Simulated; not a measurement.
# Al2O3 (R-3c):V_Al-V_O, thermodynamic levels from a 80-atom cell

Charge states of V_Al-V_O in Al2O3 (R-3c), set against the band edges. Model: a cell of 80 host atoms with 1 Al and 1 O taken out.

Main program and level: unnamed code; place-levels on PBEsol runs: charge-transition levels and formation energies with image-charge correction and potential alignment at the atomic sites.

Experimental background.

“Multi-petahertz electron interference in Cr:Al2O3 solid-state material” (2018, pmc:5906618) quotes from earlier work for Al2O3, alpha (corundum) (high-purity reference sample): band gap (optical band gap of host from absorption) 8.7 eV [literature value quoted for a high-purity sample; optical absorption edge, temperature …].

This is a report of a sequence of runs, with most program output left out.

### 1. The starting structure

The cell holds 78 atoms: 31 Al and 47 O. Its edges and angles: a = 10.280 Å, b = 10.280 Å, c = 10.280 Å, α = 55.3°, β = 55.3°, γ = 55.3°. It derives from Al2O3 (space group R-3c). Nearest the centre at fractional (0.526, 0.352, 0.449): O17 at 2.13 Å, O46 at 2.19 Å, O25 at 2.24 Å, Al51 at 2.24 Å, O19 at 2.24 Å, Al40 at 2.47 Å, Al52 at 2.69 Å, O15 at 2.75 Å.

Known beforehand: the electronic dielectric constant, (3.30, 3.30, 3.26), and the static one, (9.72, 9.72, 11.81), computed on the host (DFPT, PBEsol).

The cell's shortest repeat is 9.5 Å.

### 2. What was run first

Levels follow from differences of total energies between charge states, each relaxed by itself.

Each atom starts 0.05 Å or so off its site in a random direction. Forces are taken at one point at (¼, ¼, ¼). The cell holds 2 electrons more than the neutral one, with a uniform background that keeps it neutral on the whole. The electron count is odd, so at least one spin is unpaired; this run locks the moment at 1 μB.

One of the inputs; charge, spin and start change from state to state.

Input file qm2_M1.relax/input.yaml:

```yaml
crystal:
  lattice:
    - [4.77386743, 2.75619364, 8.67653806]
    - [-4.77386743, 2.75619364, 8.67653806]
    - [0.0, -5.51238729, 8.67653806]
  atoms:
    - { symbol: Al, position: [0.32396044, 0.32396044, 0.32396044] }
    - { symbol: Al, position: [0.07396044, 0.07396044, 0.07396044] }
[... 7 atom lines left out ...]
    - { symbol: Al, position: [0.32396044, 0.32396044, 0.82396044] }
[... 4 atom lines left out ...]
    - { symbol: O, position: [0.47207012, 0.125, 0.77792988] }
[... 1 atom line left out ...]
    - { symbol: O, position: [0.375, 0.22207012, 0.52792988] }
[... 1 atom line left out ...]
    - { symbol: O, position: [0.27792988, 0.47207012, 0.625] }
[... 4 atom lines left out ...]
    - { symbol: O, position: [0.22207012, 0.52792988, 0.375] }
    - { symbol: O, position: [0.47207012, 0.625, 0.27792988] }
[... 14 atom lines left out ...]
    - { symbol: Al, position: [0.82396044, 0.32396044, 0.32396044] }
[... 2 atom lines left out ...]
    - { symbol: Al, position: [0.67603956, 0.17603956, 0.17603956] }
    - { symbol: O, position: [0.72207012, 0.02792988, 0.375] }
[... 1 atom line left out ...]
    - { symbol: O, position: [0.52792988, 0.375, 0.22207012] }
[... 1 atom line left out ...]
    - { symbol: O, position: [0.77792988, 0.47207012, 0.125] }
[... 2 atom lines left out ...]
    - { symbol: Al, position: [0.57396044, 0.07396044, 0.57396044] }
    - { symbol: Al, position: [0.67603956, 0.17603956, 0.67603956] }
[... 2 atom lines left out ...]
    - { symbol: O, position: [0.52792988, 0.375, 0.72207012] }
    - { symbol: O, position: [0.875, 0.22207012, 0.52792988] }
[... 4 atom lines left out ...]
    - { symbol: Al, position: [0.57396044, 0.57396044, 0.07396044] }
    - { symbol: Al, position: [0.67603956, 0.67603956, 0.17603956] }
    - { symbol: O, position: [0.72207012, 0.52792988, 0.375] }
[... 14 atom lines left out ...]
    - { symbol: O, position: [0.77792988, 0.97207012, 0.625] }
  host:
    repeats: [2, 2, 2]
    atoms:
      - { symbol: Al, position: [0.64792089, 0.64792089, 0.64792089] }
      - { symbol: Al, position: [0.85207911, 0.85207911, 0.85207911] }
      # ... 8 more atoms of the perfect host
total_charge: -2
basis:
  ecutwfc: 420
  xc_grid: 2
hamiltonian:
  xc: pbesol
kpoints:
  mp_grid: { grid: [1, 1, 1], shift: [0.25, 0.25, 0.25] }
magnetization:
  spin_polarized: true
  initial_magnetization: 1
  spin_locking: { lock_magnetization: hard }
scf:
  occupations: { method: fixed }
  max_iter: 60
output:
  forces: true
  charged_corrections:
    epsilon: [3.3, 3.3, 3.26]
    static_epsilon: [9.72, 9.72, 11.81]
    defect_position: [0.525524, 0.35206, 0.448988]
relax:
  f_tol: 0.02
  max_steps: 80
  random_displacement: { amplitude: 0.05, seed: 648 }
checkpoint:
  write: "../qm2_M1.relax.run"
  compress: false
  write_wavefunctions: true
  write_every: 100000
```

The run is started by

```
> dft run input.yaml --threads 4 --pin off --max-ram 6594MiB --backend cpu --events-out ev --progress --plain --runs-dir out
```

The run of this state that the levels use, under PBEsol:

Input file qm2_M1.point/input.yaml:

```yaml
crystal:
  checkpoint: "../qm2_M1.relax.run"
  host: checkpoint
total_charge: -2
basis:
  ecutwfc: 420
  xc_grid: 2
hamiltonian:
  xc: pbesol
kpoints:
  mp_grid: { grid: [1, 1, 1], shift: [0.25, 0.25, 0.25] }
magnetization:
  spin_polarized: true
  initial_magnetization: 1
  spin_locking: { lock_magnetization: hard }
scf:
  occupations: { method: fixed }
  max_iter: 60
output:
  forces: true
  eigenvalues: true
  charged_corrections:
    epsilon: [3.3, 3.3, 3.26]
    static_epsilon: [9.72, 9.72, 11.81]
    defect_position: [0.525524, 0.35206, 0.448988]
  eigenstates: { localisation: true }
  populations: true
  efg: {}
  band_densities: [{ bands: [v1, v1] }, { bands: [c1, c1] }]
  write_density: true
  write_potential: true
  volumetric_format: npy
  elf: true
checkpoint:
  read: "../qm2_M1.relax.run"
  write: "../qm2_M1.point.run"
  compress: false
  write_wavefunctions: false
  write_every: 100000
```

Relaxations under PBEsol at one point at (¼, ¼, ¼); times on 4 threads of Arm Neoverse V2, shared host:

| charge | moment (μB) | occupations | outcome | steps | largest displacement against the far atoms (Å) | time |
| --- | --- | --- | --- | --- | --- | --- |
| −2 | 1 | fixed | converged | 6 | 0.22 | 85 s |
| −1 | 0 | fixed | converged | 6 | 0.27 | 50 s |
| −1 | 2 | fixed | converged | 7 | 0.20 | 2.5 min |
| 0 | 1 | fixed | converged | 7 | 0.26 | 2.8 min |
| +1 | 0 | fixed | converged | 7 | 0.26 | 76 s |
| +1 | 2 | fixed | converged | 7 | 0.26 | 3 min |

Single points under PBEsol at one point at (¼, ¼, ¼); times on 4 threads of Arm Neoverse V2, shared host:

| charge | moment (μB) | occupations | outcome | time |
| --- | --- | --- | --- | --- |
| −2 | 1 | fixed | converged | 23 s |
| −1 | 0 | fixed | converged | 9 s |
| −1 | 2 | fixed | converged | 23 s |
| 0 | 1 | fixed | converged | 23 s |
| +1 | 0 | fixed | converged | 9.3 s |
| +1 | 2 | fixed | converged | 25 s |

Distances (Å) from the ideal centre to the nearest atoms after relaxation with PBEsol:

```
charge  moment (μB)       1.       2.       3.      4.      5.       6.
    −2            1  Al 2.23   O 2.25   O 2.30  O 2.36  O 2.37  Al 2.49
    −1            0   O 2.26   O 2.27  Al 2.35  O 2.36  O 2.37   O 2.65
    −1            2   O 2.23  Al 2.24   O 2.29  O 2.38  O 2.39  Al 2.49
     0            1   O 2.24   O 2.27  Al 2.35  O 2.38  O 2.39   O 2.65
    +1            0   O 2.25   O 2.30  Al 2.36  O 2.39  O 2.40   O 2.65
    +1            2   O 2.25   O 2.28  Al 2.36  O 2.40  O 2.40   O 2.66
```

### 3. place-levels, PBEsol

A charged cell interacts with its images and the background, and its potential has another zero than the host's. place-levels removes the first by a point-charge model, screened by the static dielectric constant since the ions have relaxed around the charge, and the second by comparing potentials at atoms far from the defect.

The host is a run of the defect-free crystal in the same cutoffs, grids and k-points, so that basis and sampling errors cancel in part in the differences. The host is run in a cell of 10 atoms on a matching mesh. Its band edges are searched through the zone by a band path, so the gap is smaller than, or equal to, that on the mesh. Chemical potentials are energies per atom of Al (fcc) and O (O2 molecule), run with the same functional and cutoff.

Input file levels.point.yaml:

```yaml
host:
  run: host.point.run
states: [qm2_M1.point.run, qm1.point.run, qm1_M2.point.run, q0_M1.point.run, qp1.point.run, qp1_M2.point.run]
geometry_from:
  qm2_M1.point.run: qm2_M1.relax.run
  qm1.point.run: qm1.relax.run
  qm1_M2.point.run: qm1_M2.relax.run
  q0_M1.point.run: q0_M1.relax.run
  qp1.point.run: qp1.relax.run
  qp1_M2.point.run: qp1_M2.relax.run
  host.point.run: host.relax.run
chemical_potentials:
  Al:
    energy: -524.553864
    dataset: <sha256 of the dataset>
  O:
    energy: -558.282649
    dataset: "<sha256 of the dataset>"
```

The run is started by

```
> dft place-levels levels.point.yaml -- --threads 4 --pin off --max-ram 6594MiB
```

Wall time 0.41 s (4 threads of Arm Neoverse V2, shared host).

Under PBEsol the gap is 6.03 eV, (+1/0) 0.26, (0/−1) 0.96, (−1/−2) 4.20 eV.

Levels between the charges placed, in eV above the valence top:

```
        gap (eV)  (+1/0)  (0/−1)  (−1/−2)
PBEsol      6.03    0.26    0.96     4.20
```

Corrections by state:

| charge | moment (μB) | image terms and alignment (eV) | band filling (eV) | ε used | over the lowest of its charge, as the program ranks them, band filling apart (eV) |
| --- | --- | --- | --- | --- | --- |
| +1 | 2.0 | -0.264 | - | principal values (9.72, 9.72, 11.81) | 0.000 |
| 0 | 1.0 | 0.000 | - | - | 0.000 |
| −1 | 0.0 | 0.639 | - | principal values (9.72, 9.72, 11.81) | 0.000 |
| −2 | 1.0 | 1.681 | - | principal values (9.72, 9.72, 11.81) | 0.000 |
| +1 | 0.0 | -0.277 | - | principal values (9.72, 9.72, 11.81) | 0.155 |
| −1 | 2.0 | 0.647 | - | principal values (9.72, 9.72, 11.81) | 2.873 |

From the program's caveats on the states, each cut to its opening words:

- charge +1 (2 μB), −1, −2 (1 μB), +1, −1 (2 μB): how wide its charge is, is not read beside other atoms or cores, and a band state would take no correction
- charge +1 (2 μB), +1: its displacements don't fall off away from the defect: farther atoms stand 0.029 Å off the host's places
- charge 0 (1 μB): its displacements don't fall off away from the defect: farther atoms stand 0.031 Å off the host's places
- charge −1: its displacements don't fall off away from the defect: farther atoms stand 0.032 Å off the host's places
- charge −2 (1 μB): its displacements don't fall off away from the defect: farther atoms stand 0.02 Å off the host's places
- charge −2 (1 μB): flagged: stability check not made
- charge −1 (2 μB): its displacements don't fall off away from the defect: farther atoms stand 0.018 Å off the host's places
- charge −1 (2 μB): its moments are held at its close (magnetization.spin_locking), by a field of 1.217 eV a Bohr magneton, and its energy and levels are of the state that this [...]

The host's formation energy from the elements is -3.094 eV per atom; it sets how far the chemical potentials can move.

Limit set by the element alone; other compounds of these elements are not counted. Chemical potentials from the elements' reference states: Al 0.00 eV, O -5.16 eV. Formation energies (Al-rich), with the Fermi level at the valence top and at the conduction bottom (gap 6.03 eV):

| charge | at valence top (eV) | at conduction bottom (eV) | correction included (eV) |
| --- | --- | --- | --- |
| +1 | 6.95 | 12.98 | -0.26 |
| 0 | 7.21 | 7.21 | 0.00 |
| −1 | 8.17 | 2.15 | 0.64 |
| −2 | 12.38 | 0.32 | 1.68 |

(Fermi level (eV), lowest formation energy (eV)): (0.00, 6.95), (0.55, 7.21), (1.10, 7.08), (1.64, 6.53), (2.19, 5.98), (2.74, 5.44), (3.29, 4.88), (3.84, 4.34), (4.39, 3.60), (4.93, 2.51), (5.48, 1.41), (6.03, 0.32)

Limit set by the element alone; other compounds of these elements are not counted. Chemical potentials from the elements' reference states: O 0.00 eV, Al -7.73 eV. Formation energies (O-rich), with the Fermi level at the valence top and at the conduction bottom (gap 6.03 eV):

```
charge  at valence top (eV)  at conduction bottom (eV)  correction included (eV)
    +1                 4.37                      10.40                     -0.26
     0                 4.63                       4.63                      0.00
    −1                 5.60                      -0.43                      0.64
    −2                 9.80                      -2.26                      1.68
```

| Fermi level (eV) | lowest formation energy (eV) |
| --- | --- |
| 0.00 | 4.37 |
| 0.55 | 4.63 |
| 1.10 | 4.50 |
| 1.64 | 3.95 |
| 2.19 | 3.41 |
| 2.74 | 2.86 |
| 3.29 | 2.31 |
| 3.84 | 1.76 |
| 4.39 | 1.03 |
| 4.93 | -0.07 |
| 5.48 | -1.16 |
| 6.03 | -2.26 |

### 4. place-levels, LDA

LDA on the same structure is run to see how far the result rests on the functional, though not on the errors that semilocal functionals share.

Input file qm2_M1.lda/input.yaml:

```yaml
crystal:
  checkpoint: "../qm2_M1.relax.run"
  host: checkpoint
total_charge: -2
basis:
  ecutwfc: 420
  xc_grid: 2
hamiltonian:
  xc: lda
kpoints:
  mp_grid: { grid: [1, 1, 1], shift: [0.25, 0.25, 0.25] }
magnetization:
  spin_polarized: true
  initial_magnetization: 1
  spin_locking: { lock_magnetization: hard }
scf:
  occupations: { method: fermi_dirac, width: 0.01 }
  max_iter: 60
output:
  forces: true
  eigenvalues: true
  charged_corrections:
    epsilon: [3.3, 3.3, 3.26]
    static_epsilon: [9.72, 9.72, 11.81]
    defect_position: [0.525524, 0.35206, 0.448988]
checkpoint:
  write: "../qm2_M1.lda.run"
  compress: false
  write_wavefunctions: false
  write_every: 100000
```

Elapsed: 27 s, on 4 threads; peak memory 2 GiB; 1.7 min of CPU time.

Input file levels.lda.yaml:

```yaml
host:
  run: host.lda.run
states: [qm2_M1.lda.run, qm1.lda.run, qm1_M2.lda.run, q0_M1.lda.run, qp1.lda.run, qp1_M2.lda.run]
geometry_from:
  qm2_M1.lda.run: qm2_M1.relax.run
  qm1.lda.run: qm1.relax.run
  qm1_M2.lda.run: qm1_M2.relax.run
  q0_M1.lda.run: q0_M1.relax.run
  qp1.lda.run: qp1.relax.run
  qp1_M2.lda.run: qp1_M2.relax.run
  host.lda.run: host.relax.run
chemical_potentials:
  Al:
    energy: -512.883432
    dataset: <sha256 of the dataset>
  O:
    energy: -552.351713
    dataset: "<sha256 of the dataset>"
```

The run is started by

```
> dft place-levels levels.lda.yaml -- --threads 4 --pin off --max-ram 6594MiB
```

The job ended after 0.35 s (4 threads).

Under LDA the gap is 6.07 eV, (+1/0) 0.24, (0/−1) 0.94, (−1/−2) 4.41 eV; the stage before (PBEsol) gave a gap of 6.03 eV and levels within 0.21 eV of these.

### 5. Another choice

In this try the input is made faulty on purpose, to show what that does.

A choice is tested by changing it alone.

levels.try0.yaml is levels.point.yaml with these lines changed:

```diff
+epsilon: 1.0001
+static_epsilon: 1.0001
```

The run is started by

```
> dft place-levels levels.try0.yaml -- --threads 4 --pin off --max-ram 6594MiB
```

Wall time 0.34 s (4 threads of Arm Neoverse V2, shared host).

The change: no screening of the image charge.

Levels in eV above the valence top; the changed ones are not the defect's:

```csv
,gap (eV),(+1/0),(0/−1),(−1/−2)
changed,6.03,0.00,2.34,6.59
as set up,6.03,0.26,0.96,4.20
```

The largest shift is 2.39 eV, band-filling terms included.

### 6. The ladder

Levels between neighbouring charges, in eV above each run's own valence top:

```csv
,gap (eV),(+1/0),(0/−1),(−1/−2),CPU time a state at this stage (restarts are quicker than cold starts)
"PBEsol, (¼, ¼, ¼)",6.03,0.26,0.96,4.20,72 s
"LDA on PBEsol structures, (¼, ¼, ¼)",6.07,0.24,0.94,4.41,1.8 min
```

### 7. Results

```
gap of the host                                                          : 6.03 eV (PBEsol)
level (plus 1/0)                                                         : 0.26 eV above the valence top
level (0/minus 1)                                                        : 0.96 eV above the valence top
level (minus 1/minus 2)                                                  : 4.20 eV above the valence top
lowest of the charges placed, just above the valence top (0.02 eV)       : +1
lowest of the charges placed, just below the conduction bottom (0.02 eV) : −2
lowest formation energy at mid-gap of the charges run, Al-rich           : 5.16 eV
lowest formation energy at mid-gap of the charges run, O-rich            : 2.58 eV
```

**Reading.** Of the charges placed (−2, −1, 0 and +1), the lowest changes at 0.26 eV (+1/0), 0.96 eV (0/−1) and 4.20 eV (−1/−2) above the valence top, in a gap of 6.03 eV. (+1/0) lies nearer to a band edge than the share of the finite-size correction in it (0.26 eV), and that correction holds for a localised charge alone. Charges above +1 and below −2 were not placed, so these runs say nothing of levels that involve them. States placed: +1 at 2 μB and 0 μB; 0 at 1 μB; −1 at 0 μB and 2 μB; −2 at 1 μB. Other spin states or structures, where not listed, weren't placed. Corrections reach 1.7 eV, so the cell is small for these charges and their levels are rough. Limits: one k-point off the zone centre stands for the whole zone; PBEsol makes the gap too small and tends to spread out bound carriers; where a gas molecule sets a chemical potential or the host's formation energy, its binding is uncorrected.

Calculation against experiment:

| quantity | measured | PBEsol | LDA |
| --- | --- | --- | --- |
| band gap (least gap of the host; the measured gap is an optical one, which needn't be the least gap) (eV) | 8.7 | 6.03 (-2.67 eV) | 6.07 (-2.63 eV) |

Measured values from pmc:5906618 (2018).

Verdict: For the band gap, of the levels listed nearest comes LDA (-2.63 eV, a clear miss) and farthest PBEsol (-2.67 eV, a clear miss). Local and semilocal functionals usually give gaps below the measured ones. An optical gap can lie under the band gap by the exciton's binding. Zero-point and thermal motion shift the measured gap.

[Logs are printed without paths, hosts, clocks, repeated set-up lines and the standing remarks that a program may print on its own settings, such as how far it seeks lower states.]

[Hosts, paths, dates, database ids (printed as entryN), source tags and the programs' standing remarks are cut or masked in the printed files.]

[Where a table of states has a column of steps, it counts the stored structures, which are thinned; the runs took as many ionic steps or more.]

[A defect's name tells the site on which it was built; relaxed atoms can leave that site.]

[For some hosts the program warned that the k-mesh of the response run may be too coarse for force constants and the static dielectric constant; such warnings are not shown here.]
